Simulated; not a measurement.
# Charge state 0 of Al_Mg in MgF2 (P4_2/mnm), part 2 of 2

Wanted: the geometry of Al_Mg at charge 0 in MgF2 (P4_2/mnm), and the states that it brings. We take a cell of 72 host atoms with 1 Mg taken out and 1 Al put in.

Plane-wave PAW DFT, PBEsol; relaxation and single points of a defect supercell.

So far: The starting structure; Relaxation, PBEsol.

## 3. Levels and charges at this geometry

Level of this step: plane-wave PAW DFT, PBEsol; single point of a neutral defect supercell on the structure relaxed with PBEsol; PAW set soft_1.

The relaxed structure is kept and the sampling changed to a 2×2×2 shifted mesh. This run also reports how far each state near the gap is spread, and the spin density at the nuclei.

The sampling is now a 2×2×2 shifted mesh.

q0_M1.point/input.yaml reads:

```yaml
crystal:
  checkpoint: "../q0_M1.relax.run"
  host: checkpoint
basis:
  ecutwfc: 420
  xc_grid: 2
hamiltonian:
  xc: pbesol
  pseudopotentials: { kind: paw, paw: { folder: soft_1 }, xc_functional: pbe }
kpoints:
  mp_grid: { grid: [2, 2, 2], shift: [0.5, 0.5, 0.5] }
magnetization:
  spin_polarized: true
  initial_magnetization: 1
  spin_locking: { lock_magnetization: hard }
scf:
  occupations: { method: fermi_dirac, width: 0.01 }
  max_iter: 80
output:
  forces: true
  eigenvalues: true
  charged_corrections:
    epsilon: [2.03, 2.03, 2.06]
    static_epsilon: [5.73, 5.73, 4.84]
    defect_position: [0.5, 0.5, 0.666667]
  eigenstates: { localisation: true }
  populations: true
  efg: {}
  band_densities: [{ bands: [v1, v1] }, { bands: [c1, c1] }]
  write_density: true
  write_potential: true
  volumetric_format: npy
  elf: true
checkpoint:
  read: "../q0_M1.relax.run"
  write: "../q0_M1.point.run"
  compress: false
  write_wavefunctions: false
  write_every: 100000
```

Command:

```console
$ dft run input.yaml --threads 4 --pin off --max-ram 7536MiB --backend cpu --events-out ev --progress --plain --runs-dir out
```

Numbers of over 12 decimals in the logs are rounded to 6 here.

What it wrote:

```text
[...]
crystal.checkpoint: the structure is that of <dir>, a `relax` run, at its step 7: its result, under pbesol at a charge of 0 e; 72 atoms read, 0 with a starting moment; crystal.structure_sha256 for this input is
[...]
Crystal: 72 atoms, lattice volume = 791.292 Å³
Basis set: ecut = 420 eV, 15483 PW (Γ), exchange–correlation on 128×128×128 points (8 copies of the dense FFT grid, shifted against one another)
Bands: 357, of which v1, the nominal top of the filled ones, is band 285 counted from 1 (284 counted from 0)
Symmetry: 1 space group operations
[...]
k-points: 4 of 8 (time reversal used)
[...]
Starting moments: Σ|m| = 1 μB on 72 of 72 sites; this step starts from the density that it was given
[...]
SCF iter   6: F=-83039.801840 eV  HF=-83039.801840 eV  |F-HF|=1.24e-9  |Δ(HF+E_count)|=   1.06e-8  Δρ=3.97e-7 (↑3.97e-7 ↓3.89e-7)  dr2=3.82e-9  dr2_m=3.89e-11  M=1.000 μB ∫|m|=1.014 μB  ethr=9.85e-12  ⟨swp⟩=7.4  Hψ=14080  notcnv=0
SCF 1 converged in 6 iterations: F = -83039.801840 eV  dr2 = 3.82e-9
[...]
SCF converged after 6 iterations
Stability checked in part: among states of this total moment the steps that led to this state did not find it unstable. No probe was made; neither looks for a lower state of another moment (fixed_total_moment; see scf.lower_state_search)
Magnetization: 1.0000 μB (285.0000 up, 284.0000 down)
Absolute magnetization: 1.0143 μB (∫|ρ↑−ρ↓|, with the PAW one-centre terms)
[...]
Per-site moments (μB) at R_I (Å): [(0.00330692, 0.820926), (0.00266069, 0.821574), (0.00268997, 0.813539), [... 69 left out ...]
Free energy (F): -83039.801840 eV
[...]
Internal energy: -83039.801840 eV  (E = F + TS)
E sigma→0 (E₀):  -83039.801840 eV
Fermi energy:    9.519066 (↑ 10.067750, ↓ 5.836707) eV
[...]
--- Forces (eV/Å), atoms counted from 1 ---
  atom   1  Mg     0.00450873     0.00397324    -0.00019224
  atom   2  Mg    -0.00021069     0.00105970    -0.00116378
  [... 12 atoms left out ...]
  atom  15  F     -0.00472569    -0.00295865     0.00078513
  [... 12 atoms left out ...]
  atom  28  F      0.00073282     0.00039599    -0.00281681
  [... 5 atoms left out ...]
  atom  34  F     -0.00236725     0.00175649     0.00108745
  atom  35  F      0.00103009     0.00300542     0.00035802
  [... 12 atoms left out ...]
  atom  48  F      0.00365474    -0.00356629    -0.00265954
  [... 5 atoms left out ...]
  atom  54  F      0.00290644    -0.00271858     0.00172819
  [... 1 atom left out ...]
  atom  56  Mg     0.00245022     0.00192015    -0.00434229
  [... 5 atoms left out ...]
  atom  62  Mg    -0.00192018     0.00189134     0.00816508
  [... 5 atoms left out ...]
  atom  68  Al    -0.00090845    -0.00169653    -0.00033366
  [... 2 atoms left out ...]
  atom  71  F      0.00209474     0.00293684    -0.00121057
  [... 1 atom left out ...]
  max |Σ_I F_I| component: 1.95e-6 eV/Å
--- PAW observables at the nuclei: V_zz in 10²¹ V/m², potentials from the cell's mean, atoms counted from 1 ---
  [... 28 lines on atoms farther from the defect left out ...]
  atom  15  F  V_zz =    +7.988399   η = 0.7375   by run symmetry: allowed
            electrostatic potential = -734.851343 V   contact ρ = 3115.592519 e/Å³   contact ρ_s (e/Å³): all electrons +0.791085, valence +0.818410
  [... 24 lines on atoms farther from the defect left out ...]
  atom  28  F  V_zz =    -6.947880   η = 0.9962   by run symmetry: allowed
[...]
atom  34  F  V_zz =    -6.946741   η = 0.9956   by run symmetry: allowed
[...]
atom  35  F  V_zz =    -4.977857   η = 0.3295   by run symmetry: allowed
[...]
atom  48  F  V_zz =    -6.948727   η = 0.9949   by run symmetry: allowed
[...]
atom  54  F  V_zz =    -6.949679   η = 0.9951   by run symmetry: allowed
[...]
atom  56  Mg V_zz =    +1.225594   η = 0.7121   by run symmetry: allowed
[...]
atom  62  Mg V_zz =    +1.226339   η = 0.7155   by run symmetry: allowed
[...]
atom  68  Al V_zz =    -0.511403   η = 0.9965   by run symmetry: allowed
[...]
atom  71  F  V_zz =    +7.990602   η = 0.7367   by run symmetry: allowed
[...]
--- Band table (eV; the first three rows and the last of 8) ---
[...]
[... further k-points left out ...]
--- Löwdin populations: 72 sites ---
  site symbol       q [e]    m [muB]
     0     Mg      8.3683     0.0260
     1     Mg      8.3636     0.0213
  [... 12 atoms left out ...]
    14      F      7.6183     0.0057
  [... 12 atoms left out ...]
    27      F      7.6188     0.0062
  [... 5 atoms left out ...]
    33      F      7.6188     0.0062
    34      F      7.7746     0.0043
  [... 12 atoms left out ...]
    47      F      7.6188     0.0062
  [... 5 atoms left out ...]
    53      F      7.6188     0.0062
  [... 1 atom left out ...]
    55     Mg      8.3776     0.0499
  [... 5 atoms left out ...]
    61     Mg      8.3776     0.0499
  [... 5 atoms left out ...]
    67     Al      1.6550     0.0564
  [... 2 atoms left out ...]
    70      F      7.6183     0.0057
  [... 1 atom left out ...]
  spilling = 0.004364 (of n_electrons = 569.000000)
--- Band densities, each state counted as filled ---
  window                                       electrons  max residual (eV)  cut levels
  bands: [v1, v1]                    1.000000 + 1.000000             1.8e-4           0
  bands: [c1, c1]                    1.000000 + 1.000000             2.3e-4           0
```

Wall time 2.9 min (4 threads of Arm Neoverse V2, shared host); peak memory 5.2 GiB; 11 min of CPU time.

The column dr2 measures how far the density is from self-consistency, as an energy; F and HF (Harris–Foulkes) agree once it is small.

Under PBEsol at a 2×2×2 shifted mesh the largest force component on this structure is 0.01 eV/Å.

States next to the filling edge at the first k-point, on the run's own zero (eigenstates.tsv). The participation number counts the atoms that a state is spread over, of 72; bands count from 0.

```tsv
spin	band	energy (eV)	occupation	participation	largest share on	share
down	278	1.847	1.00	28.5	F17	0.07
down	279	1.852	1.00	30.6	F51	0.05
down	280	1.915	1.00	28.0	F23	0.06
down	281	1.924	1.00	22.5	F11	0.10
down	282	1.926	1.00	31.9	F63	0.06
down	283	2.117	1.00	40.4	F24	0.04
down	284	9.555	0.00	68.0	Al68	0.02
down	285	10.723	0.00	52.5	Al68	0.04
down	286	10.865	0.00	56.4	F21	0.03
down	287	10.892	0.00	64.4	F3	0.03
down	288	11.798	0.00	52.6	F11	0.04
up	279	1.844	1.00	30.6	F51	0.05
up	280	1.907	1.00	28.0	F23	0.06
up	281	1.917	1.00	22.2	F11	0.11
up	282	1.918	1.00	30.8	F63	0.07
up	283	2.110	1.00	40.4	F24	0.04
up	284	9.484	1.00	67.4	Al68	0.02
up	285	10.655	0.00	52.6	Al68	0.04
up	286	10.800	0.00	56.5	F21	0.03
up	287	10.825	0.00	63.9	F42	0.03
up	288	11.735	0.00	52.5	F57	0.04
up	289	11.793	0.00	54.5	F3	0.03
```

Under PBEsol at the first k-point of a 2×2×2 shifted mesh, the highest filled state is spin up, spread over 67 of 72 atoms, and the lowest empty one, 0.07 eV above it, is spin down, spread over 68 of 72 atoms.

Löwdin populations of the atoms near the centre, and their excess over far atoms of the same element, which can also hold differences between inequivalent host sites (the log counts sites from 0):

```tsv
atom	distance from the centre (Å)	electrons	excess
Al68	0.00	1.655	-
F28	1.84	7.619	-0.159
F48	1.84	7.619	-0.159
F34	1.85	7.619	-0.159
F54	1.85	7.619	-0.159
F71	1.85	7.618	-0.159
F15	1.85	7.618	-0.159
Mg62	3.08	8.378	0.009
```

The atoms' spheres hold 0.21 of the 1 μB, none over 0.02 μB.

Contact couplings A = (2/3) μ0 ge μB gN μN ρs / (2S h), for each element's most abundant magnetic isotope:

```tsv
atom	isotope	distance from the centre (Å)	contact spin density (e/Å³)	A (MHz)
F34	19F	1.85	0.831	517.8
F48	19F	1.84	0.830	517.7
F54	19F	1.85	0.830	517.3
F28	19F	1.84	0.829	517.1
F15	19F	1.85	0.791	493.2
F71	19F	1.85	0.791	492.9
F22	19F	4.77	0.555	346.3
F42	19F	4.77	0.555	346.3
F3	19F	3.64	0.540	336.8
F9	19F	3.63	0.539	336.2
```

Spin density in the ab plane at fractional z = 0.667, through the centre, with atoms of Mg and F and Al within 0.45 Å of it.

Ten even steps from '_' (-0.01 × 1e-2 e/Å³) to '@' (1.93 × 1e-2 e/Å³), each cell a mean:
```
________________________________..__________________
______________________________....__________________
__________________..________......__________________
________________::++..______........______====______
__________________::________..........____....______
____________________________________....____________
______________________....____________....__________
______..--..____............____::______......______
______::==..____......::::..__..@@==____............
________________....::::--::..__--::______........__
______________......::--::::....__________......____
______________......::::......::::....______________
______......________..::....::--::....______________
____........__________..::::----::....______________
__..........____..##++__..::::::......____..::______
______......______====____..........______--==______
__________....____________..........________..______
____________....____________________________________
______________......________________________________
______..==..____..........______::--________________
______..--..______........______::::________________
____________________....____________________________
____________________..______________________________
____________________________________________________
```
Columns run along a (9.3 Å), rows up along b (9.3 Å). Atoms in or near the plane, at fractional coordinates: Mg at (0.00, 0.00), F at (0.36, 0.36), F at (0.15, 0.15), Mg at (0.00, 0.50), F at (0.35, 0.85), F at (0.15, 0.65), Mg at (0.50, 0.00), F at (0.85, 0.35), F at (0.65, 0.15), Al at (0.50, 0.50), F at (0.85, 0.85), F at (0.64, 0.64).

Electrostatic potential energy in the ab plane at fractional z = 0.667, through the centre, with atoms of Mg and F and Al within 0.45 Å of it. With pseudopotentials it is smooth inside the atoms' cores, unlike the true potential.

Ten even steps from '_' (-44 eV) to '@' (11 eV), each cell a mean:
```
__..**%%@@@@@@@@@@@@%%==____..**%%@@@@@@@@@@@@%%==__
==**%%@@@@@@@@@@%%##%%##++==**%%@@@@@@@@@@%%%%%%##++
%%%%@@@@@@@@@@##--..==%%%%%%%%@@@@@@@@@@##--::==%%%%
@@@@@@@@@@@@@@**..__::%%@@@@@@@@@@@@@@@@**..__--%%@@
@@@@@@@@@@@@@@%%==--++@@@@@@@@@@@@@@@@@@##--::++@@@@
@@@@@@@@@@@@@@@@%%%%@@@@@@@@@@@@@@@@@@@@@@%%%%@@@@@@
@@@@@@**++%%@@@@@@@@@@@@@@@@@@@@####%%@@@@@@@@@@@@@@
@@@@**::..==%%@@@@@@@@@@@@@@@@++::::**@@@@@@@@@@@@@@
@@@@++..__--@@@@@@@@@@@@%%%%%%--____==@@@@@@@@@@@@@@
##%%##++==##@@@@@@@@@@%%****##++----##@@@@@@@@@@%%##
..--##%%@@@@@@@@@@@@%%****##**##%%%%@@@@@@@@@@%%**..
____**%%@@@@@@@@@@@@##**@@@@##**%%@@@@@@@@@@@@%%--__
__..**%%@@@@@@@@@@@@##**%%@@##**%%@@@@@@@@@@@@%%==__
==**%%@@@@@@@@@@##++**********##@@@@@@@@@@%%##%%##++
%%%%@@@@@@@@@@%%--..::**%%##%%@@@@@@@@@@%%--::==%%%%
@@@@@@@@@@@@@@%%::__..##@@@@@@@@@@@@@@@@**..__::%%@@
@@@@@@@@@@@@@@@@**==++@@@@@@@@@@@@@@@@@@%%--::++@@@@
@@@@@@@@@@@@@@@@@@@@@@@@@@@@@@@@@@@@@@@@@@%%%%@@@@@@
@@@@@@**++##@@@@@@@@@@@@@@@@@@@@##**%%@@@@@@@@@@@@@@
@@@@**::__--%%@@@@@@@@@@@@@@@@**::..--%%@@@@@@@@@@@@
@@@@**..__--%%@@@@@@@@@@@@@@@@**..__--%%@@@@@@@@@@@@
##%%%%++==##@@@@@@@@@@%%####%%%%++==##@@@@@@@@@@%%##
..--##@@@@@@@@@@@@@@%%**::..--##@@@@@@@@@@@@@@%%**..
____**%%@@@@@@@@@@@@%%--______**%%@@@@@@@@@@@@%%--__
```
Columns run along a (9.3 Å; values clipped at the 3rd and 97th percentile), rows up along b (9.3 Å). Atoms in or near the plane, at fractional coordinates: Mg at (0.00, 0.00), F at (0.36, 0.36), F at (0.15, 0.15), Mg at (0.00, 0.50), F at (0.35, 0.85), F at (0.15, 0.65), Mg at (0.50, 0.00), F at (0.85, 0.35), F at (0.65, 0.15), Al at (0.50, 0.50), F at (0.85, 0.85), F at (0.64, 0.64).

ELF in the ab plane at fractional z = 0.667, through the centre, with atoms of Mg and F and Al within 0.45 Å of it. It is the smooth field of the valence electrons, not physical close to the nuclei.

Ten even steps from '_' (0.01) to '@' (0.80), each cell a mean:
```
----__________..----....------__________..----....--
::__________::**@@@@##::..::..________..**%%@@##....
____________==@@@@@@@@##..____________==@@@@@@@@##..
____________++@@%%##@@%%--____________++@@%%##@@%%--
____________--%%@@@@@@##::____________==%%@@@@@@##::
____--++++::..--##%%**--______::----....==##%%##==__
__--%%@@@@%%--__......______--##@@%%**..__::::..____
..**@@@@%%@@##..__________..**@@@@@@@@++____________
__**@@%%##@@##::__________..##@@##%%@@##..__________
__::##@@@@@@++..______..__..**@@@@@@@@++____________
--::::++##++::______________--######++::________..--
..--..__..____________________..::....__________::--
----__________..--====::________________..----....--
::..________..**@@@@@@%%--____..______..**%%@@##::..
____________--%%@@%%@@@@==____________--@@@@@@@@##..
____________--%%@@##@@@@==____________==@@%%##@@@@--
____________..++@@@@@@##::____________::%%@@@@@@##::
____::++++--....==****--______::====::..--##%%##==__
__--##@@@@%%++..__..________--##@@@@%%--__..::..____
__++@@@@##@@%%::__________..++@@@@%%@@##::__________
__++@@@@##@@%%::____________++@@%%##@@%%::__________
__..##@@@@@@**..____________..##@@@@@@**..__________
--::..++**++::________..----::..**##++::________..--
..--..________________::::..--____..____________::--
```
Columns run along a (9.3 Å), rows up along b (9.3 Å). Atoms in or near the plane, at fractional coordinates: Mg at (0.00, 0.00), F at (0.36, 0.36), F at (0.15, 0.15), Mg at (0.00, 0.50), F at (0.35, 0.85), F at (0.15, 0.65), Mg at (0.50, 0.00), F at (0.85, 0.35), F at (0.65, 0.15), Al at (0.50, 0.50), F at (0.85, 0.85), F at (0.64, 0.64).

From the caveats of place-levels on the PBEsol run of this state at a 2×2×2 shifted mesh, each cut to its opening words:

- charge 0 (1 μB): a band-filling correction moves a carrier to the host's band edge, which changes its energy by -0.032 eV

## 4. Summary of results

```yaml
charge: 0
total_moment: 1.00 μB, locked in the input
energy_gained_in_the_first_finished_relaxation_of_this_state_as_set_up: 1.25 eV, from the randomly displaced start
largest_displacement_from_the_ideal_sites: 0.17 Å
neighbours_of_al68: F 1.84, F 1.84, F 1.84, F 1.84, F 1.85, F 1.85 Å
move_of_al68_off_its_site: 0.00 Å
highest_filled_state_at_the_first_k_point: spin up, spread over 67 of 72 atoms
lowest_empty_state_at_the_first_k_point: 0.07 eV above it, spin down, spread over 68 of 72 atoms
```

**Reading.** At charge 0 the cell relaxes by 1.25 eV from its start (a figure that depends in part on that start) in its first finished relaxation; after the last one (PBEsol) atoms stand up to 0.17 Å from the ideal sites; at the first k-point the highest filled state is spread over 67 of 72 atoms and the lowest empty one lies 0.07 eV above it. place-levels (PBEsol) holds charge 0 at 1 μB, and puts (+1/0) at 6.94 eV (with band filling) and (0/−1) at 6.96 eV (with band filling) above the valence top, with a gap of 6.89 eV. The energy fell by 1.247 eV from the randomly displaced start; against the sites as typed, F54 ends farthest off, by 0.17 Å, once the mean shift is taken out. Under PBEsol at a 2×2×2 shifted mesh, the place-levels run that reads this state adds a band-filling term of -0.03 eV, which it does where it finds carriers beyond a band edge of the host. Under PBEsol the spin or a carrier reads as spread out; as far as it is, those hyperfine couplings shrink as the cell grows and aren't those of a centre alone. Limits: PBEsol makes the gap too small and tends to spread out bound carriers.

[Logs are printed without paths, hosts, clocks, repeated set-up lines and the standing remarks that a program may print on its own settings, such as how far it seeks lower states.]

[Hosts, paths, dates, database ids (printed as entryN), source tags and the programs' standing remarks are cut or masked in the printed files.]

[A defect's name tells the site on which it was built; relaxed atoms can leave that site.]

[For some hosts the program warned that the k-mesh of the response run may be too coarse for force constants and the static dielectric constant; such warnings are not shown here.]
